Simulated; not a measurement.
**Magnetic state of SiNi from several starts**

Aim: find out whether SiNi carries moments, and which collinear order costs least.

Calculated with an electronic-structure code; PBE; plane-wave spin-polarised DFT, collinear, default PAW files, self-consistent single point.

## 1. The starting structure

The structure is orthorhombic, space group Pnma (No. 62). The conventional cell has a = 5.173 Å, b = 3.338 Å, c = 5.605 Å, α = 90.00°, β = 90.00°, γ = 90.00°. Si has 6 Ni at 2.28 to 2.40 Å nearest. Nearest to Ni lie 6 Si at 2.28 to 2.40 Å. Farther neighbours are not listed.

## 2. Run 1 (ferro ++++)

The density is converged from the given moments; the state reached depends on that start.

All moments start parallel, the simplest order.

Contents of input.yaml:

```yaml
crystal:
  lattice:
    - [5.1731, 0.0, 0.0]
    - [0.0, 3.3381, 0.0]
    - [0.0, 0.0, 5.6049]
  atoms:
    - { symbol: Si, position: [0.32128, 0.75, 0.0825] }
    - { symbol: Si, position: [0.17872, 0.25, 0.5825] }
    - { symbol: Si, position: [0.82128, 0.75, 0.4175] }
    - { symbol: Si, position: [0.67872, 0.25, 0.9175] }
    - { symbol: Ni, position: [0.00779, 0.25, 0.18752], spin: 1.0 }
    - { symbol: Ni, position: [0.49221, 0.75, 0.68752], spin: 1.0 }
    - { symbol: Ni, position: [0.50779, 0.25, 0.31248], spin: 1.0 }
    - { symbol: Ni, position: [0.99221, 0.75, 0.81248], spin: 1.0 }
magnetization:
  spin_polarized: true
kpoints:
  mp_grid: { grid: [10, 14, 8] }
hamiltonian:
  xc: pbe
scf:
  occupations: { method: fermi_dirac, width: 0.05 }
  lower_state_search: "off"
checkpoint:
  write: ground.run
  compress: false
  write_wavefunctions: false
  write_every: 100000
```

Run with:

```
$ dft run input.yaml --threads 4 --pin off --max-ram 8192MiB --backend cpu --events-out ev --progress --plain --runs-dir out
```

Numbers of over 12 decimals in the logs are rounded to 6 here.

The log of the run:

```text
Engine: dft, aarch64-unknown-linux-gnu
Pseudopotentials: kind: paw
Pseudopotential: Si, paw, valence charge 4, recommended cutoff 420 eV (normal), Si.paw
Pseudopotential: Ni, paw, valence charge 18, recommended cutoff 420 eV (normal), Ni.paw
Functional definition: PBE
  parameter kappa = 0.804
  parameter beta = 0.066725
  exchange = pbe_x(kappa = kappa, mu = beta*pi^2/3)
  correlation = pbe_c(beta = beta)
Crystal: 8 atoms, lattice volume = 96.787 Å³
Basis set: ecut = 420 eV, 1905 PW (Γ)
Bands: 56, of which v1, the nominal top of the filled ones, is band 44 counted from 1 (43 counted from 0)
Symmetry: 8 space group operations
Space group: Pnma (ITA 62), of the structure as read, at distance tolerance 4.6e-5 Å
Magnetic group: BNS 62.441 (UNI 539), of the structure as read, at distance tolerance 4.6e-5 Å
k-points: 240 of 1120
Non-local potential: Si, projectors of the file, l = 0: 2, l = 1: 2, l = 2: 2
Non-local potential: Ni, projectors of the file, l = 0: 3, l = 1: 2, l = 2: 3, l = 3: 1
PAW form: soft (Blöchl's): semilocal exchange-correlation on the pseudo side does not see the compensation charge
PAW one-centre angular grid: Si, 110 points (default); XC on 64 Gauss nodes
PAW one-centre angular grid: Ni, 590 points (default); XC on 64 Gauss nodes
Initial density: superposition of atomic densities (chi_scale 0.1, normalization cell)
Starting moments: Σ|m| = 4 μB on 4 of 8 sites
Initial wavefunctions: pseudopotential atomic-orbital guess
Functional: x = pbe(κ = 0.804, μ = 0.219515), c = pbe(β = 0.066725)
SCF iter   1: F=—  HF=-25907.072550 eV  |F-HF|=—  |Δ(HF+E_count)|=         —  Δρ=1.19e-1 (↑3.54e-2 ↓1.19e-1)  dr2=9.42e0  dr2_m=4.66e0  M=0.419 μB ∫|m|=1.010 μB  β_m=0.30  ethr=3.10e-3  ⟨swp⟩=6.4  Hψ=101712  notcnv=0  defer=96
preconditioner: auto → Kerker (q_TF=auto, 2.685 Å⁻¹)  [metal: Δε(μ)=0.009 eV  Ē_g=8.472 eV  σ=0.050 eV  W_gap=0.05  n_scr=38 (ndim 8)  ℏωp=28.2 eV  f_vac=0.000  D(μ)=1.86/eV (n_scr^D=8)]
spin=Collinear: Kerker preconditioning applied to the charge; magnetization (m = ρ↑ − ρ↓) channel mixes plain (no charge-response kernel on spin).
SCF iter   2: F=—  HF=-25906.436483 eV  |F-HF|=—  |Δ(HF+E_count)|=   6.36e-1  Δρ=6.30e-2 (↑6.30e-2 ↓4.68e-2)  dr2=1.28e0  dr2_m=2.37e0  M=0.419 μB ∫|m|=0.966 μB  β_m=0.30  ethr=3.10e-3  ⟨swp⟩=2.6  Hψ=45342  notcnv=0  defer=1940
SCF iter   3: F=—  HF=-25906.307382 eV  |F-HF|=—  |Δ(HF+E_count)|=   1.29e-1  Δρ=5.03e-2 (↑3.60e-2 ↓5.03e-2)  dr2=1.29e0  dr2_m=1.49e0  M=0.296 μB ∫|m|=0.766 μB  β_m=0.30  ethr=1.45e-3  ⟨swp⟩=2.7  Hψ=43295  notcnv=0  defer=1877
SCF iter   4: F=—  HF=-25906.013144 eV  |F-HF|=—  |Δ(HF+E_count)|=   2.94e-1  Δρ=3.93e-2 (↑3.93e-2 ↓2.18e-2)  dr2=2.34e-1  dr2_m=8.18e-1  M=0.278 μB ∫|m|=0.685 μB  β_m=0.30  ethr=1.45e-3  ⟨swp⟩=2.5  Hψ=44436  notcnv=0  defer=1866
SCF iter   5: F=—  HF=-25906.068201 eV  |F-HF|=—  |Δ(HF+E_count)|=   5.51e-2  Δρ=2.85e-2 (↑2.85e-2 ↓2.01e-2)  dr2=5.78e-2  dr2_m=5.20e-1  M=0.212 μB ∫|m|=0.557 μB  β_m=0.30  ethr=2.66e-4  ⟨swp⟩=2.1  Hψ=33356  notcnv=0  defer=1844
SCF iter   6: F=—  HF=-25906.097586 eV  |F-HF|=—  |Δ(HF+E_count)|=   2.94e-2  Δρ=1.94e-2 (↑1.89e-2 ↓1.94e-2)  dr2=7.80e-4  dr2_m=3.26e-1  M=0.164 μB ∫|m|=0.456 μB  β_m=0.30  ethr=6.56e-5  ⟨swp⟩=2.5  Hψ=44598  notcnv=0  defer=1844
SCF iter   7: F=—  HF=-25906.118039 eV  |F-HF|=—  |Δ(HF+E_count)|=   2.05e-2  Δρ=1.67e-2 (↑1.39e-2 ↓1.67e-2)  dr2=4.21e-3  dr2_m=2.07e-1  M=0.128 μB ∫|m|=0.373 μB  β_m=0.30  ethr=8.86e-7  ⟨swp⟩=2.1  Hψ=44481  notcnv=0  defer=1844
SCF iter   8: F=—  HF=-25906.134271 eV  |F-HF|=—  |Δ(HF+E_count)|=   1.62e-2  Δρ=1.29e-2 (↑1.13e-2 ↓1.29e-2)  dr2=1.81e-3  dr2_m=1.31e-1  M=0.101 μB ∫|m|=0.306 μB  β_m=0.30  ethr=8.86e-7  ⟨swp⟩=2.0  Hψ=49953  notcnv=0  defer=1842
Mixer restart at iter 8: flushing history
spin-set hold released at iteration 8 (site moments contracting): the magnetisation degrees of freedom join the quasi-Newton model from the next iteration; the mixer history was flushed
SCF iter   9: F=—  HF=-25906.142017 eV  |F-HF|=—  |Δ(HF+E_count)|=   7.75e-3  Δρ=1.01e-2 (↑9.29e-3 ↓1.01e-2)  dr2=4.76e-4  dr2_m=8.30e-2  M=0.080 μB ∫|m|=0.251 μB  β_m=0.56  ethr=8.86e-7  ⟨swp⟩=2.1  Hψ=36524  notcnv=0  defer=1824
SCF iter  10: F=—  HF=-25906.156317 eV  |F-HF|=—  |Δ(HF+E_count)|=   1.43e-2  Δρ=3.34e-3 (↑1.75e-4 ↓3.34e-3)  dr2=7.09e-3  dr2_m=2.40e-3  M=0.012 μB ∫|m|=0.056 μB  β_m=0.48  ethr=5.41e-7  ⟨swp⟩=3.0  Hψ=54039  notcnv=0  defer=1822
SCF iter  11: F=—  HF=-25906.155680 eV  |F-HF|=—  |Δ(HF+E_count)|=   6.37e-4  Δρ=7.54e-4 (↑7.54e-4 ↓4.25e-4)  dr2=6.22e-4  dr2_m=9.13e-5  M=0.000 μB ∫|m|=0.021 μB  β_m=0.68  ethr=5.41e-7  ⟨swp⟩=2.4  Hψ=51478  notcnv=0  defer=1803
SCF iter  12: F=—  HF=-25906.155843 eV  |F-HF|=—  |Δ(HF+E_count)|=   1.63e-4  Δρ=5.50e-4 (↑5.50e-4 ↓2.95e-4)  dr2=4.15e-4  dr2_m=2.52e-5  M=0.001 μB ∫|m|=0.011 μB  β_m=0.84  ethr=5.41e-7  ⟨swp⟩=1.0  Hψ=25242  notcnv=0  defer=1803
SCF iter  13: F=—  HF=-25906.155835 eV  |F-HF|=—  |Δ(HF+E_count)|=   7.47e-6  Δρ=3.44e-5 (↑3.44e-5 ↓2.11e-5)  dr2=2.05e-6  dr2_m=8.65e-8  M=0.000 μB ∫|m|=0.001 μB  β_m=0.77  ethr=4.72e-7  ⟨swp⟩=1.5  Hψ=29081  notcnv=0  defer=1803
SCF iter  14: F=—  HF=-25906.155832 eV  |F-HF|=—  |Δ(HF+E_count)|=   2.81e-6  Δρ=3.25e-5 (↑1.86e-5 ↓3.25e-5)  dr2=1.51e-6  dr2_m=7.30e-8  M=0.000 μB ∫|m|=0.001 μB  β_m=0.88  ethr=2.33e-9  ⟨swp⟩=2.7  Hψ=44679  notcnv=0  defer=1803
SCF iter  15: F=—  HF=-25906.155832 eV  |F-HF|=—  |Δ(HF+E_count)|=   3.24e-8  Δρ=1.01e-5 (↑5.69e-6 ↓1.01e-5)  dr2=1.43e-7  dr2_m=6.88e-9  M=0.000 μB ∫|m|=0.000 μB  β_m=0.81  ethr=1.72e-9  ⟨swp⟩=1.7  Hψ=29240  notcnv=0  defer=1803
iter 16 did not close the SCF: its close was put off for a magnetic moment that had not settled (scf_convergence_deferred on its scf_iter line)
SCF iter  16: F=-25906.155832 eV  HF=-25906.155832 eV  |F-HF|=4.19e-9  |Δ(HF+E_count)|=   3.14e-9  Δρ=1.78e-6 (↑1.30e-6 ↓1.78e-6)  dr2=5.64e-9  dr2_m=1.36e-10  M=0.000 μB ∫|m|=0.000 μB  β_m=0.90  ethr=1.14e-10  ⟨swp⟩=2.3  Hψ=50643  notcnv=0
SCF iter  17: F=-25906.155832 eV  HF=-25906.155832 eV  |F-HF|=3.64e-12  |Δ(HF+E_count)|=  3.64e-12  Δρ=9.61e-8 (↑9.61e-8 ↓8.83e-8)  dr2=2.98e-11  dr2_m=2.01e-12  M=0.000 μB ∫|m|=0.000 μB  ethr=6.41e-12  ⟨swp⟩=1.7  Hψ=66223  notcnv=0
WARN: the starting moments were not kept: the SCF closed with an absolute magnetisation of 3.4e-6 μB, where they sum to 4 μB in size (4 sites). That is at most 0.1 of that sum. Measured as dr2_m measures the in/out step, that magnetisation stands 1.6e-12 eV from none, at or under the dr2_threshold of 1.0e-7 eV: it is no larger than a step whose dr2_m would equal this threshold. The system may hold no moment; this SCF [...]
SCF 1 converged in 17 iterations: F = -25906.155832 eV  dr2 = 2.98e-11
  greatest PAW one-centre occupation: 1.000 electrons in one spin orbital (limit 2), on the Ni atom at site 6 (counted from 0), in its partial waves of l = 1
SCF converged after 17 iterations
Magnetization: 0.0000 μB (44.0000 up, 44.0000 down)
Absolute magnetization: 0.0000 μB (∫|ρ↑−ρ↓|, with the PAW one-centre terms)
Spin contamination: 0.0000 ħ² per cell (⟨S²⟩ above its minimum at these occupations)
Per-site moments (μB) at R_I (Å): [(-1.1144628569721215e-7, 0.939591), (-1.1144628574863539e-7, 0.939591), (-1.1144628577790908e-7, 0.939591), (-1.1144628573190597e-7, 0.939591), (2.7569079236416473e-7, 0.939591), (2.756907923533512e-7, 0.939591), (2.7569079211299834e-7, 0.939591), (2.756907922861758e-7, 0.939591)]
Free energy (F): -25906.155832 eV
Harris-Foulkes:  -25906.155832 eV  (|F-HF|=3.64e-12)
Internal energy: -25906.139474 eV  (E = F + TS)
E sigma→0 (E₀):  -25906.147653 eV
Entropy (-TS):   -0.016359 eV (-2.045 meV/atom)
Fermi energy:    14.752018 eV
--- Per-component energies (eV) ---
  E_band       = -1302.359304
  E_kinetic    = 1310.711449
  E_local      = -17841.811972  (includes V_loc(G=0)·N_el)
  E_nonlocal   = 2636.289861
  E_hartree    = 7669.689082
  E_xc         = -569.550323
  E_vxc        = -637.457265  (∫ρ·V_xc dr)
  E_paw        = -8568.354281  (= ΣΔE_a)
  E_vpaw       = -2109.471558  (= ΣTr[D̂ρ^β])
  E_aug_tail   = 0.002252  (compensation charges beyond the density's cutoff)
  E_ewald      = -10543.115540
  E_smearing   = -0.016359  (= −TS)
  E_closure    = 0.000000  (closes the sum)
  Σ components = -25906.155832   (vs F -25906.155832, Δ=0.00e0)
```

It took 62 s on 4 threads of Arm Neoverse V1, shared host; peak memory 1.7 GiB; 4 min of CPU time.

The site moment vanishes on all atoms.

The run ends non-magnetic by the rule used here (no moment over 0.15 μB; the largest is 0.000).

## 3. Start 2: antiferro ++−−

Opposed moments come next; the k mesh has the same density, so that energies compare.

input.yaml, as its differences from that of step 2:

```diff
@@ -12,4 +12,4 @@
     - { symbol: Ni, position: [0.49221, 0.75, 0.68752], spin: 1.0 }
-    - { symbol: Ni, position: [0.50779, 0.25, 0.31248], spin: 1.0 }
-    - { symbol: Ni, position: [0.99221, 0.75, 0.81248], spin: 1.0 }
+    - { symbol: Ni, position: [0.50779, 0.25, 0.31248], spin: -1.0 }
+    - { symbol: Ni, position: [0.99221, 0.75, 0.81248], spin: -1.0 }
 magnetization:
```

The log of the run:

```text
[...]
Crystal: 8 atoms, lattice volume = 96.787 Å³
Basis set: ecut = 420 eV, 1905 PW (Γ)
Bands: 56, of which v1, the nominal top of the filled ones, is band 44 counted from 1 (43 counted from 0)
Symmetry: 4 space group operations
[...]
k-points: 240 of 1120 (time reversal used)
[...]
Starting moments: Σ|m| = 4 μB on 4 of 8 sites
Starting magnetic order: antiferromagnet; an inversion exchanges its spin sublattices: spin-degenerate at every k-point
[...]
SCF iter   1: F=—  HF=-25907.118635 eV  |F-HF|=—  |Δ(HF+E_count)|=         —  Δρ=8.50e-2 (↑8.50e-2 ↓8.50e-2)  dr2=9.35e0  dr2_m=4.25e0  M=0.000 μB ∫|m|=0.977 μB  β_m=0.30  ethr=3.10e-3  ⟨swp⟩=5.7  Hψ=99312  notcnv=0  defer=258
[...]
SCF iter  18: F=-25906.155832 eV  HF=-25906.155832 eV  |F-HF|=2.80e-10  |Δ(HF+E_count)|=   3.50e-9  Δρ=5.89e-7 (↑4.40e-7 ↓5.89e-7)  dr2=5.25e-10  dr2_m=4.82e-11  M=-0.000 μB ∫|m|=0.000 μB  ethr=1.74e-12  ⟨swp⟩=1.5  Hψ=75282  notcnv=0
[...]
SCF 1 converged in 18 iterations: F = -25906.155832 eV  dr2 = 5.25e-10
[...]
SCF converged after 18 iterations
Magnetization: -0.0000 μB (44.0000 up, 44.0000 down)
Absolute magnetization: 0.0000 μB (∫|ρ↑−ρ↓|, with the PAW one-centre terms)
[...]
Per-site moments (μB) at R_I (Å): [(6.385719764210472e-8, 0.939591), (6.385719739740922e-8, 0.939591), (-3.5596550740837773e-9, 0.939591), (-3.5596550180910812e-9, 0.939591), (1.072552473373771e-6, 0.939591), (1.0725524734457007e-6, 0.939591), (-1.345934847374426e-6, 0.939591), (-1.3459348471763048e-6, 0.939591)]
Free energy (F): -25906.155832 eV
[...]
Internal energy: -25906.139474 eV  (E = F + TS)
E sigma→0 (E₀):  -25906.147653 eV
Entropy (-TS):   -0.016359 eV (-2.045 meV/atom)
Fermi energy:    14.752021 eV
[...]
```

It took 2.1 min on 4 threads; peak memory 1.8 GiB.

The site moment vanishes on all atoms.

The run ends non-magnetic by the rule used here (no moment over 0.15 μB; the largest is 0.000).

## 4. Outcome

```
lowest state found        : non-magnetic
starts that kept a moment : 0 of 2
```

In words: None of the 2 starts keeps a moment, so these runs find no magnetism at this level; orders in larger cells may still exist. The runs' energies spread over under 0.001 meV an atom.

Caveats: Only free energies at a smearing of 0.05 eV are compared; with states at the Fermi level the differences shift at zero width. Only 1 distinct collinear end states were compared; further patterns, canted and longer-period orders are not in the ranking. The cell is a database entry; whether it is the phase that this substance takes at low temperature was not checked, so the results belong to this structure alone. The program's own search for lower states was off in the run that this rests on.

[Logs and program files are shortened in this print: banners, set-up blocks, solver, clock and traceback lines can be left out without a mark of their own.]

[Logs are printed without paths, hosts, clocks, repeated set-up lines and the standing remarks that a program may print on its own settings, such as how far it seeks lower states.]

[Hosts, paths, dates, database ids (printed as entryN), source tags and the programs' standing remarks are cut or masked in the printed files.]

[Where a cell is said to come from a database of computed structures, the database is the Materials Project.]
